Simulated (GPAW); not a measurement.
# Si2Mo: convergence and level of theory in optics

Aim: to see which settings the spectrum of Si2Mo depends on, and what each costs. The cell comes from an older database entry, whose edges can differ from later determinations, mostly by under a per cent.

Method: DFT, PBE, plane-wave PAW (GPAW data sets), scalar-relativistic, RPA, optical limit, in GPAW 26.7.0.

Report form: the programs' logs are mostly left out.

The database entry behind the starting cell is an old determination (1927), so it need not match the best structure at ambient conditions.

## 1. Set-up

It takes space group I4/mmm (No. 139, tetragonal). Conventional cell: a = 3.200 Å, b = 3.200 Å, c = 7.861 Å, α = 90.00°, β = 90.00°, γ = 90.00°. Nearest to Mo lie 10 Si at 2.62 Å. Si has 5 Si at 2.61 to 2.63 Å and 5 Mo at 2.62 Å nearest. Farther neighbours are not listed.

## 2. Ground state

First the ground state: is it a metal or has it a gap?

This step: DFT, PBE, plane-wave PAW (GPAW data sets), scalar-relativistic, ground state (GPAW 26.7.0).

Contents of gs.py:

```python
from ase import Atoms
from ase.dft.bandgap import bandgap
from gpaw import GPAW, PW, FermiDirac

atoms = Atoms(['Mo', 'Si', 'Si'],
              cell=[[-1.60000000, 1.60000000, 3.93050000],
                    [1.60000000, -1.60000000, 3.93050000],
                    [1.60000000, 1.60000000, -3.93050000]],
              scaled_positions=[[0.00000000, 0.00000000, 0.00000000],
                                [0.66700000, 0.66700000, 0.00000000],
                                [0.33300000, 0.33300000, 0.00000000]],
              pbc=[True, True, True])
atoms.calc = GPAW(mode=PW(400), xc='PBE', kpts={'size': (10, 10, 10), 'gamma': True},
                  occupations=FermiDirac(0.05), maxiter=150, txt='gs.txt')
print('energy (eV)', atoms.get_potential_energy())
print('Fermi level (eV)', atoms.calc.get_fermi_level())
print('valence electrons', atoms.calc.get_number_of_electrons())
print('gap (eV)', bandgap(atoms.calc, output=None)[0])
print('direct gap (eV)', bandgap(atoms.calc, direct=True, output=None)[0])
atoms.calc.write('gs.gpw')
```

Command:

```
$ OMP_NUM_THREADS=1 python gs.py
```

Elapsed: 33 s, on 1 thread of Arm Neoverse V2, shared host; peak memory 0.17 GiB.

This step gave:

| Item | Value |
| --- | --- |
| energy | -23.48 eV |
| Fermi energy | 12.10 eV |
| electrons | 22 |

There are states at the Fermi level within the smearing, so the occupations stay smeared and the carriers get a Drude term.

## 3. Bands for the response

At the fixed density, many empty bands are solved on the mesh of the response, since the spectrum sums over them.

This step: DFT, PBE, plane-wave PAW (GPAW data sets), scalar-relativistic, bands at fixed density (GPAW 26.7.0).

Contents of nscf.py:

```python
from ase.dft.bandgap import bandgap
from gpaw import GPAW, FermiDirac

calc = GPAW('gs.gpw').fixed_density(kpts={'size': (18, 18, 18), 'gamma': True}, nbands=39, convergence={'bands': 33},
                                    occupations=FermiDirac(0.05), txt='nscf.txt')
print('gap (eV)', bandgap(calc, output=None)[0])
print('direct gap (eV)', bandgap(calc, direct=True, output=None)[0])
print('top band over the Fermi level (eV)', min(calc.get_eigenvalues(kpt=k)[32] for k in range(len(calc.get_ibz_k_points()))) - calc.get_fermi_level())
calc.write('full.gpw', mode='all')
```

Command:

```
$ OMP_NUM_THREADS=1 python nscf.py
```

Elapsed: 8.2 min, on 1 thread; peak memory 0.46 GiB.

## 4. Dielectric function, RPA

Local fields let the induced charge screen the field inside the cell, which as a rule lowers ε, most along directions where the density is uneven.

This step: DFT, PBE, plane-wave PAW (GPAW data sets), scalar-relativistic, RPA, optical limit (GPAW 26.7.0).

Contents of df.py:

```python
from gpaw.response.df import DielectricFunction

df = DielectricFunction('full.gpw', frequencies={'type': 'nonlinear', 'domega0': 0.03, 'omega2': 8},
                        ecut=80,
                        eta=0.1,
                        nbands=33,
                        rate=0.03,
                        txt='df.txt')
for direction in ['x', 'z']:
    df.get_dielectric_function(xc='RPA', direction=direction, filename=f'df_{direction}.csv')
```

Command:

```
$ OMP_NUM_THREADS=1 python df.py
```

Run time: 82 s. Hardware: 1 thread; peak memory 0.4 GiB.

Numbers from this step:

```
centre of weight of the strongest loss peak in the window : 21.19 eV
```

Sum at mesh points, not converged in k. Im ε against photon energy; read off at these points:

```tsv
photon energy (eV)	E ∥ x	E ∥ z
0.50	4.45	3.91
1.00	4.05	3.31
1.50	4.68	9.04
2.00	5.21	13.7
2.50	12.7	37.4
3.00	13.9	32.9
3.50	19.2	22.2
4.00	29.6	20.4
4.50	21.6	15.5
5.00	20.5	13.6
5.50	24.2	18.1
5.61	24.6	17.8
6.00	21.9	19.6
6.50	15.2	18.4
7.00	11.2	14.8
7.50	7.79	9.80
8.00	5.97	5.98
8.50	4.44	4.26
9.00	4.10	3.52
9.50	3.11	2.81
10.00	2.31	1.92
10.50	1.70	1.58
11.00	1.58	1.10
11.50	1.40	0.924
12.00	1.28	0.745
12.50	0.999	0.684
13.00	0.836	0.577
13.50	0.754	0.571
14.00	0.675	0.441
14.50	0.560	0.383
15.00	0.415	0.322
15.50	0.348	0.302
16.00	0.306	0.273
16.50	0.266	0.215
17.00	0.243	0.197
17.50	0.201	0.156
18.00	0.176	0.132
18.50	0.156	0.125
19.00	0.161	0.118
19.50	0.146	0.113
20.00	0.135	0.115
20.50	0.121	0.101
21.00	0.124	0.0957
21.50	0.133	0.0867
22.00	0.121	0.0799
22.50	0.108	0.0805
23.00	0.0992	0.0745
23.50	0.0994	0.0717
24.00	0.0914	0.0730
24.50	0.0795	0.0779
```

## 5. ALDA kernel

The adiabatic LDA kernel adds short-range exchange and correlation to the response; in crystals it binds no excitons.

This step: DFT, PBE, plane-wave PAW (GPAW data sets), scalar-relativistic, linear-response TDDFT with the ALDA kernel, optical limit (GPAW 26.7.0).

Changes to df.py since step 4:

```diff
@@ -8,3 +8,3 @@
                         txt='df.txt')
-for direction in ['x', 'z']:
-    df.get_dielectric_function(xc='RPA', direction=direction, filename=f'df_{direction}.csv')
+for direction in ['x']:
+    df.get_dielectric_function(xc='ALDA', direction=direction, filename=f'df_{direction}.csv')
```

Command:

```
$ OMP_NUM_THREADS=1 python df.py
```

Wall time 84 s (1 thread); peak memory 0.86 GiB.

Numbers from this step:

* centre of weight of the strongest loss peak in the window: 21.14 eV

The Im ε has structure finer than the step of the table below, so its rows give means over 1 eV, whole bins alone (the curve runs from 0.305 to 25.0 eV). Peaks (eV: height): base run 4.0: 29.6, 5.6: 24.6; ALDA kernel 4.0: 30.2, 5.6: 25.

The runs together. Im ε against photon energy; means over each step:

```tsv
photon energy (eV)	base run	ALDA kernel
1	4.23	4.25
2	6.68	6.81
3	14.3	14.6
4	25.2	25.8
5	21.3	21.6
6	21.0	21.0
7	11.3	11.1
8	6.02	5.93
9	3.87	3.83
10	2.30	2.26
11	1.55	1.54
12	1.23	1.23
13	0.866	0.862
14	0.665	0.663
15	0.433	0.430
16	0.309	0.306
17	0.236	0.232
18	0.177	0.173
19	0.156	0.153
20	0.134	0.132
21	0.124	0.124
22	0.122	0.122
23	0.101	0.102
24	0.0894	0.0888
```

The centre of weight of the strongest loss peak goes from 21.2 to 21.1 eV, at about the same cost with the bands' step included (this step alone took 84 s, against 82 s). The two runs hold different numbers of directions, so their times don't compare closely.

## 6. Another setting tried

In this try the input is made faulty on purpose, to show what that does.

This step: DFT, PBE, plane-wave PAW (GPAW data sets), scalar-relativistic, RPA, optical limit (GPAW 26.7.0).

Changes to df.py since step 5:

```diff
@@ -7,4 +7,5 @@
                         rate=0.03,
+                        intraband=False,
                         txt='df.txt')
 for direction in ['x']:
-    df.get_dielectric_function(xc='ALDA', direction=direction, filename=f'df_{direction}.csv')
+    df.get_dielectric_function(xc='RPA', direction=direction, filename=f'df_{direction}.csv')
```

Command:

```
$ OMP_NUM_THREADS=1 python df.py
```

Wall time 76 s (1 thread); peak memory 0.4 GiB.

The run finished. A setting was moved off its sound value on purpose, so it serves as a test and not as the result.

The fault put into the input: the carriers' term left out of a metal.

The cure is to go back to the base run's input.

The centre of weight of the strongest loss peak goes from 21.2 to 21.1 eV, at about the same cost with the bands' step included (this step alone took 76 s, against 82 s).

The runs together. Table of Im ε by photon energy; read off at these points:

```tsv
photon energy (eV)	sound run	this run
0.50	4.45	2.90
1.00	4.05	3.85
1.50	4.68	4.62
2.00	5.21	5.19
2.50	12.7	12.7
3.00	13.9	13.9
3.50	19.2	19.2
4.00	29.6	29.6
4.50	21.6	21.6
5.00	20.5	20.5
5.50	24.2	24.2
5.61	24.6	24.6
6.00	21.9	21.9
6.50	15.2	15.2
7.00	11.2	11.2
7.50	7.79	7.79
8.00	5.97	5.97
8.50	4.44	4.44
9.00	4.10	4.10
9.50	3.11	3.11
10.00	2.31	2.31
10.50	1.70	1.70
11.00	1.58	1.58
11.50	1.40	1.40
12.00	1.28	1.28
12.50	0.999	0.999
13.00	0.836	0.836
13.50	0.754	0.754
14.00	0.675	0.675
14.50	0.560	0.559
15.00	0.415	0.415
15.50	0.348	0.348
16.00	0.306	0.306
16.50	0.266	0.266
17.00	0.243	0.243
17.50	0.201	0.201
18.00	0.176	0.176
18.50	0.156	0.156
19.00	0.161	0.161
19.50	0.146	0.145
20.00	0.135	0.135
20.50	0.121	0.121
21.00	0.124	0.124
21.50	0.133	0.133
22.00	0.121	0.121
22.50	0.108	0.108
23.00	0.0992	0.0992
23.50	0.0994	0.0994
24.00	0.0914	0.0914
24.50	0.0795	0.0794
```

## 7. Fewer bands

The geometry of step 4 again, with the band count changed.

How many empty bands does the window need?

Changes to df.py since step 6:

```diff
@@ -5,5 +5,4 @@
                         eta=0.1,
-                        nbands=33,
+                        nbands=18,
                         rate=0.03,
-                        intraband=False,
                         txt='df.txt')
```

Command:

```
$ OMP_NUM_THREADS=1 python df.py
```

Wall time 44 s (1 thread); peak memory 0.4 GiB.

The runs together. Im ε against photon energy; read off at these points:

```tsv
photon energy (eV)	base run	fewer bands
1.0	4.05	4.04
2.0	5.21	5.17
3.0	13.9	13.7
4.0	29.6	29.3
5.0	20.5	20.5
5.6	24.6	24.7
6.0	21.9	22.1
7.0	11.2	11.4
8.0	5.97	6.05
9.0	4.10	4.03
10.0	2.31	2.09
11.0	1.58	1.15
12.0	1.28	0.750
13.0	0.836	-
14.0	0.675	-
15.0	0.415	-
16.0	0.306	-
17.0	0.243	-
18.0	0.176	-
19.0	0.161	-
20.0	0.135	-
21.0	0.124	-
22.0	0.121	-
23.0	0.0992	-
24.0	0.0914	-
```

## 8. Coarser mesh, 12×12×12

The spectrum is a sum over the zone, so the mesh is the first thing to converge.

This step: DFT, PBE, plane-wave PAW (GPAW data sets), scalar-relativistic, bands at fixed density (GPAW 26.7.0).

Changes to nscf.py since step 3:

```diff
@@ -3,3 +3,3 @@
 
-calc = GPAW('gs.gpw').fixed_density(kpts={'size': (18, 18, 18), 'gamma': True}, nbands=39, convergence={'bands': 33},
+calc = GPAW('gs.gpw').fixed_density(kpts={'size': (12, 12, 12), 'gamma': True}, nbands=39, convergence={'bands': 33},
                                     occupations=FermiDirac(0.05), txt='nscf.txt')
```

Command:

```
$ OMP_NUM_THREADS=1 python nscf.py
```

Run time: 2.9 min. Hardware: 1 thread; peak memory 0.25 GiB.

## 9. Dielectric function on the coarser mesh, 12×12×12

This step: DFT, PBE, plane-wave PAW (GPAW data sets), scalar-relativistic, RPA, optical limit (GPAW 26.7.0).

Changes to df.py since step 7:

```diff
@@ -5,3 +5,3 @@
                         eta=0.1,
-                        nbands=18,
+                        nbands=33,
                         rate=0.03,
```

Command:

```
$ OMP_NUM_THREADS=1 python df.py
```

Wall time 28 s (1 thread); peak memory 0.38 GiB.

This step gave:

* centre of weight of the strongest loss peak in the window: 21.16 eV

The sum runs over mesh points 0.23 Å⁻¹ apart with no interpolation, so peaks are partly noise of the mesh, and the Drude plasma energy, a sum over the Fermi surface, isn't converged.

The runs together. Table of Im ε by photon energy; read off at these points:

```tsv
photon energy (eV)	base run	dielectric function on the coarser mesh, 12×12×12
0.50	4.45	6.61
1.00	4.05	4.01
1.50	4.68	3.85
2.00	5.21	5.26
2.50	12.7	11.8
3.00	13.9	14.3
3.50	19.2	18.8
4.00	29.6	31.3
4.50	21.6	22.6
5.00	20.5	19.7
5.50	24.2	24.1
5.61	24.6	24.2
5.71	24.2	25.3
6.00	21.9	20.8
6.50	15.2	14.3
7.00	11.2	11.9
7.50	7.79	7.45
8.00	5.97	5.83
8.50	4.44	4.67
9.00	4.10	4.04
9.50	3.11	3.23
10.00	2.31	2.10
10.50	1.70	1.86
11.00	1.58	1.45
11.50	1.40	1.47
12.00	1.28	1.24
12.50	0.999	0.963
13.00	0.836	0.858
13.50	0.754	0.697
14.00	0.675	0.621
14.50	0.560	0.602
15.00	0.415	0.415
15.50	0.348	0.368
16.00	0.306	0.290
16.50	0.266	0.263
17.00	0.243	0.240
17.50	0.201	0.202
18.00	0.176	0.167
18.50	0.156	0.158
19.00	0.161	0.173
19.50	0.146	0.140
20.00	0.135	0.135
20.50	0.121	0.125
21.00	0.124	0.119
21.50	0.133	0.125
22.00	0.121	0.117
22.50	0.108	0.116
23.00	0.0992	0.103
23.50	0.0994	0.0969
24.00	0.0914	0.0860
24.50	0.0795	0.0781
```

The centre of weight of the strongest loss peak stays at 21.2 eV, in 35 % of the base run's time with the bands' step included (this step alone took 28 s, against 82 s). The two runs hold different numbers of directions, so their times don't compare closely.

## 10. What came out

```yaml
centre_of_weight_of_the_strongest_loss_peak_in_the_window_first_axis: 21.2 eV
```

What this shows: The centre of weight of the loss peak changes by under 1 % in “ALDA kernel” and “dielectric function on the coarser mesh, 12×12×12”. The carriers' damping of 0.03 eV is typed, not computed; it shapes the response at the lowest energies. The curves end at 25 eV, about where the summed bands run out. In this version of GPAW the matrix elements of the optical limit are incomplete, which can lower ε − 1 by up to a tenth where first-row anions or d states rule, and shift it by more in d metals. GPAW's carrier term has the form −ωp²/(ω + i·rate)², which damps like twice the rate and fails at low energy, so the curves leave the lowest energies out. In the base run the sum runs over mesh points 0.15 Å⁻¹ apart with no interpolation, so peaks are partly noise of the mesh, and the Drude plasma energy, a sum over the Fermi surface, isn't converged.

[Machine, clock and banner lines and Python warnings are left out of the logs.]

[Logs are printed without paths, hosts, clocks, repeated set-up lines and the standing remarks that a program may print on its own settings, such as how far it seeks lower states.]

[Hosts, paths, dates, database ids (printed as entryN), source tags and the programs' standing remarks are cut or masked in the printed files.]
